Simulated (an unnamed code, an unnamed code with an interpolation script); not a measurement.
Rows from a G0W0 calculation on SnS (Pnma) (unnamed code; G0W0 on PBE, plane waves, PAW; PAW set soft_1; 2×4×4 mesh, 727 empty bands, screening to 140 eV, PAW set soft_1 files), in eV. Spin-orbit coupling is left out.

```
row      Σx     Σc     Vxc     Z
  A   -8.92  -3.55  -12.45  0.77
  B  -16.79   1.30  -15.06  0.74
  C   -6.85  -4.19  -11.00  0.76
  D  -16.10   0.29  -15.43  0.76
  E  -16.84   1.60  -14.76  0.73
  F   -8.23  -3.54  -11.73  0.78
```

Q: Which rows are filled states and which are empty ones, and how can one tell?

Filled: B, D and E. Empty: A, C and F. The sign of Σc tells: for a filled state bare exchange, which holds its interaction with itself, lies below Vxc (Σx − Vxc is -0.7 eV or lower here) and screening gives part back as a positive Σc. For an empty state Σx lies above Vxc (+3.5 eV or more) and the Coulomb hole leaves Σc negative.

Cost of the run (unnamed code, G0W0, PBE, SnS, 8 atoms, k-mesh 2×4×4, cutoff 420 eV, 727 empty bands, screening cutoff 140 eV, contour deformation): 1.9 min of wall time on 1 × NVIDIA H100 80GB HBM3 (shared by up to 6 runs) with 3 threads of AMD EPYC 7R13 (Zen 3), shared host.

[Paths, hosts, dates, memory and timing lines, banners, echoed tables and standing remarks are left out of the program output.]

[Logs are printed without paths, hosts, clocks, repeated set-up lines and the standing remarks that a program may print on its own settings, such as how far it seeks lower states.]

[Runs of the session that timed out or met a known fault of the program may be left out.]

[Hosts, paths, dates, database ids (printed as entryN), source tags and the programs' standing remarks are cut or masked in the printed files.]
